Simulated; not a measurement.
# Formation energy and levels of the vacancy V_Sr in SrO (Fm-3m)

Wanted: the transition levels of a vacancy in SrO (Fm-3m), from a cell of 36 host atoms with 1 Sr taken out.

Method: place-levels on r2SCAN runs: charge-transition levels and formation energies with image-charge correction and potential alignment at the atomic sites; PAW set soft_1.

### Step 1. Starting point

The cell holds 35 atoms: 17 Sr and 18 O. Cell: a = 7.298 Å, b = 10.947 Å, c = 10.947 Å, α = 60.0°, β = 60.0°, γ = 60.0°. It derives from SrO (space group Fm-3m). Nearest the centre at fractional (0.250, 0.500, 0.500): O29 at 2.58 Å, O15 at 2.58 Å, O33 at 2.58 Å, O27 at 2.58 Å, O17 at 2.58 Å, O11 at 2.58 Å, Sr28 at 3.65 Å, Sr14 at 3.65 Å.

Screening for the image-charge correction: ε∞ = 3.86, ε0 = 21.43, computed on the host (DFPT, PBEsol, on the r2SCAN cell), and a cell off the functional's own equilibrium shifts the ionic part.

The cell's shortest repeat is 7.3 Å.

### Step 2. What was run first

Levels follow from differences of total energies between charge states, each relaxed by itself.

Each atom starts 0.05 Å or so off its site in a random direction: a symmetric start keeps its symmetry, and would miss off-centre moves and Jahn–Teller distortions. Forces are taken at one point at (¼, ¼, ¼). The cell holds 2 electrons more than the neutral one, with a uniform background that keeps it neutral on the whole.

The sampling was tested on the host first: at the k-points planned (1x1x1 shifted 0.25 0.25 0.25) its energy lies 0.000 eV an atom from the dense-mesh value, under the bound of 0.02 eV set for this test; that bounds the host's error, not the defect's.

One state's input; the others differ in charge, spin, start and seed, and in occupations where the table says so.

File qm2.relax/input.yaml:

```yaml
crystal:
  lattice:
    - [0.0, 5.16027195, 5.16027195]
    - [7.74040792, 0.0, 7.74040792]
    - [7.74040792, 7.74040792, 0.0]
  atoms:
    - { symbol: Sr, position: [0.25, 0.16666667, 0.16666667] }
    - { symbol: O, position: [0.0, 0.0, 0.0] }
    - { symbol: Sr, position: [0.25, 0.16666667, 0.5] }
    - { symbol: O, position: [0.0, 0.0, 0.33333333] }
    - { symbol: Sr, position: [0.25, 0.16666667, 0.83333333] }
    - { symbol: O, position: [0.0, 0.0, 0.66666667] }
    - { symbol: Sr, position: [0.25, 0.5, 0.16666667] }
    - { symbol: O, position: [0.0, 0.33333333, 0.0] }
    - { symbol: O, position: [0.0, 0.33333333, 0.33333333] }
    - { symbol: Sr, position: [0.25, 0.5, 0.83333333] }
    - { symbol: O, position: [0.0, 0.33333333, 0.66666667] }
    - { symbol: Sr, position: [0.25, 0.83333333, 0.16666667] }
    - { symbol: O, position: [0.0, 0.66666667, 0.0] }
    - { symbol: Sr, position: [0.25, 0.83333333, 0.5] }
    - { symbol: O, position: [0.0, 0.66666667, 0.33333333] }
    - { symbol: Sr, position: [0.25, 0.83333333, 0.83333333] }
    - { symbol: O, position: [0.0, 0.66666667, 0.66666667] }
    - { symbol: Sr, position: [0.75, 0.16666667, 0.16666667] }
    - { symbol: O, position: [0.5, 0.0, 0.0] }
    - { symbol: Sr, position: [0.75, 0.16666667, 0.5] }
    - { symbol: O, position: [0.5, 0.0, 0.33333333] }
    - { symbol: Sr, position: [0.75, 0.16666667, 0.83333333] }
    - { symbol: O, position: [0.5, 0.0, 0.66666667] }
    - { symbol: Sr, position: [0.75, 0.5, 0.16666667] }
    - { symbol: O, position: [0.5, 0.33333333, 0.0] }
    - { symbol: Sr, position: [0.75, 0.5, 0.5] }
    - { symbol: O, position: [0.5, 0.33333333, 0.33333333] }
    - { symbol: Sr, position: [0.75, 0.5, 0.83333333] }
    - { symbol: O, position: [0.5, 0.33333333, 0.66666667] }
    - { symbol: Sr, position: [0.75, 0.83333333, 0.16666667] }
    - { symbol: O, position: [0.5, 0.66666667, 0.0] }
    - { symbol: Sr, position: [0.75, 0.83333333, 0.5] }
    - { symbol: O, position: [0.5, 0.66666667, 0.33333333] }
    - { symbol: Sr, position: [0.75, 0.83333333, 0.83333333] }
    - { symbol: O, position: [0.5, 0.66666667, 0.66666667] }
  host:
    repeats: [2, 3, 3]
    atoms:
      - { symbol: Sr, position: [0.5, 0.5, 0.5] }
      - { symbol: O, position: [0.0, 0.0, 0.0] }
total_charge: -2
basis:
  ecutwfc: 500
  xc_grid: 2
hamiltonian:
  xc: r2scan
  pseudopotentials: { kind: paw, paw: { folder: soft_1 } }
kpoints:
  mp_grid: { grid: [1, 1, 1], shift: [0.25, 0.25, 0.25] }
scf:
  occupations: { method: fixed }
  max_iter: 60
output:
  forces: true
  charged_corrections:
    epsilon: 3.86
    static_epsilon: 21.43
    defect_position: [0.25, 0.5, 0.5]
relax:
  f_tol: 0.02
  max_steps: 80
  random_displacement: { amplitude: 0.05, seed: 3969 }
checkpoint:
  write: "../qm2.relax.run"
  compress: false
  write_wavefunctions: true
  write_every: 100000
```

Started as:

```bash
$ dft run input.yaml --threads 4 --pin off --max-ram 7536MiB --backend cpu --events-out ev --progress --plain --runs-dir out
```

Defect states can disperse in a cell of this size, so the energy is taken again at a 2×2×2 shifted mesh, on the relaxed structure.

The run of this state that the levels use, under r2SCAN:

File qm2.point/input.yaml:

```yaml
crystal:
  checkpoint: "../qm2.relax.run"
  host: checkpoint
total_charge: -2
basis:
  ecutwfc: 500
  xc_grid: 2
hamiltonian:
  xc: r2scan
  pseudopotentials: { kind: paw, paw: { folder: soft_1 } }
kpoints:
  mp_grid: { grid: [2, 2, 2], shift: [0.5, 0.5, 0.5] }
scf:
  occupations: { method: fermi_dirac, width: 0.01 }
  max_iter: 60
output:
  forces: true
  eigenvalues: true
  charged_corrections:
    epsilon: 3.86
    static_epsilon: 21.43
    defect_position: [0.25, 0.5, 0.5]
  eigenstates: { localisation: true }
  populations: true
checkpoint:
  read: "../qm2.relax.run"
  write: "../qm2.point.run"
  compress: false
  write_wavefunctions: false
  write_every: 100000
```

Started as:

```bash
$ dft run input.yaml --threads 4 --pin off --max-ram 7536MiB --backend cpu --events-out ev --progress --plain --runs-dir out
```

Relaxations under r2SCAN at one point at (¼, ¼, ¼); times on 4 threads of Arm Neoverse V1, shared host:

```csv
charge,moment (μB),occupations,outcome,steps,largest displacement against the far atoms (Å),time
−2,0,fixed,converged,4,0.23,45 s
−1,1,fixed,converged,7,0.23,3.7 min
0,0,fixed,not converged,-,-,39 s
0,0,fermi-dirac,converged,4,0.24,74 s
+1,1,fixed,converged,8,0.25,5.1 min
0,2,fixed,converged,5,0.23,2.5 min
```

Single points under r2SCAN at a 2×2×2 shifted mesh; times on 4 threads of Arm Neoverse V1, shared host:

```csv
charge,moment (μB),occupations,outcome,time
−2,0,fermi-dirac,converged,47 s
−1,1,fermi-dirac,converged,3.3 min
0,0,fermi-dirac,converged,67 s
+1,1,fermi-dirac,converged,3 min
0,2,fermi-dirac,converged,4.5 min
```

Distances (Å) from the ideal centre to the nearest atoms after relaxation with r2SCAN:

```csv
charge,moment (μB),1.,2.,3.,4.,5.,6.
−2,0,O 2.78,O 2.78,O 2.79,O 2.79,O 2.80,O 2.82
−1,1,O 2.78,O 2.78,O 2.79,O 2.80,O 2.80,O 2.82
0,0,O 2.78,O 2.79,O 2.79,O 2.80,O 2.82,O 2.82
0,2,O 2.78,O 2.78,O 2.79,O 2.80,O 2.81,O 2.81
+1,1,O 2.76,O 2.78,O 2.78,O 2.80,O 2.82,O 2.82
```

### Step 3. Levels against the band edges, r2SCAN

A charged cell interacts with its images and the background, and its potential has another zero than the host's. place-levels removes the first by a point-charge model, screened by the static dielectric constant since the ions have relaxed around the charge, and the second by comparing potentials at atoms far from the defect.

The host is a run of the defect-free crystal in the same cutoffs, grids and k-points, so that basis and sampling errors cancel in part in the differences. Its band edges come from a run of the primitive cell that searches the zone for them. The host is run in a cell of 18 atoms on a matching mesh. Chemical potentials are energies per atom of Sr (fcc), run with the same functional and cutoff.

File levels.point.yaml:

```yaml
host:
  run: host.point.run
  levels_from: { run: edges.point.run }
states: [qm2.point.run, qm1_M1.point.run, q0.point.run, qp1_M1.point.run, q0_M2.point.run]
geometry_from:
  qm2.point.run: qm2.relax.run
  qm1_M1.point.run: qm1_M1.relax.run
  q0.point.run: q0.relax_smeared.run
  qp1_M1.point.run: qp1_M1.relax.run
  q0_M2.point.run: q0_M2.relax.run
chemical_potentials:
  Sr:
    energy: -3555.131429
    dataset: "<sha256 of the dataset>"
epsilon: 3.86
static_epsilon: 21.43
vertical:
  - { from: qm2.point.run, to: qm2.point_neutral.run }
  - { from: qm1_M1.point.run, to: qm1_M1.point_neutral.run }
  - { from: qp1_M1.point.run, to: qp1_M1.point_neutral.run }
```

Started as:

```bash
$ dft place-levels levels.point.yaml -- --threads 4 --pin off --max-ram 7536MiB
```

Elapsed: 0.47 s, on 4 threads of Arm Neoverse V1, shared host.

Before running: what should come out for the gap of the host, level (0/minus 1) and level (minus 1/minus 2)?

Of the charges placed (−2, −1, 0 and +1), the lowest changes at 0.14 eV (0/−1) and 0.44 eV (−1/−2) above the valence top, in a gap of 3.80 eV. (0/−1) and (−1/−2) lie nearer to a band edge than the share of the finite-size correction in them (0.77 and 0.97 eV), and that correction holds for a localised charge alone. (0/−1) lies 0.14 eV from a band edge, less than the doubt on such levels.

| Property | Result |
| --- | --- |
| gap of the host | 3.80 eV (r2SCAN) |
| level (plus 1/0) | 0.15 eV below the valence top (-0.23 eV above the valence top without the band-filling term) |
| level (0/minus 1) | 0.14 eV above the valence top |
| level (minus 1/minus 2) | 0.44 eV above the valence top |
| lowest of the charges placed, just above the valence top (0.02 eV) | 0 |
| lowest of the charges placed, just below the conduction bottom (0.02 eV) | −2 |
| lowest formation energy at mid-gap of the charges run, elemental references | 5.20 eV |

Charges below −2 were not placed, so these runs say nothing of levels that involve them. States placed: +1 at 1 μB; 0 at 2 μB and 0 μB; −1 at 1 μB; −2 at 0 μB. Other spin states or structures, where not listed, weren't placed. The program finds carriers beyond a band edge of the host and adds a band-filling term at charge +1 (-0.08 eV); steps to such a charge show no bound level, and a defect level inside a band would be read the same way. Corrections reach 1.7 eV, so the cell is small for these charges and their levels are rough. The program doubts the alignment of potentials for at least one state, a sign that the cell is small. Limits: the images are only 7.3 Å apart; r2SCAN makes the gap too small and tends to spread out bound carriers; where a gas molecule sets a chemical potential or the host's formation energy, its binding is uncorrected; force components of up to 0.10 eV/Å remain in a run at the final settings.

[Logs are printed without paths, hosts, clocks, repeated set-up lines and the standing remarks that a program may print on its own settings, such as how far it seeks lower states.]

[Hosts, paths, dates, database ids (printed as entryN), source tags and the programs' standing remarks are cut or masked in the printed files.]

[Where a table of states has a column of steps, it counts the stored structures, which are thinned; the runs took as many ionic steps or more.]

[A defect's name tells the site on which it was built; relaxed atoms can leave that site.]

[For some hosts the program warned that the k-mesh of the response run may be too coarse for force constants and the static dielectric constant; such warnings are not shown here.]
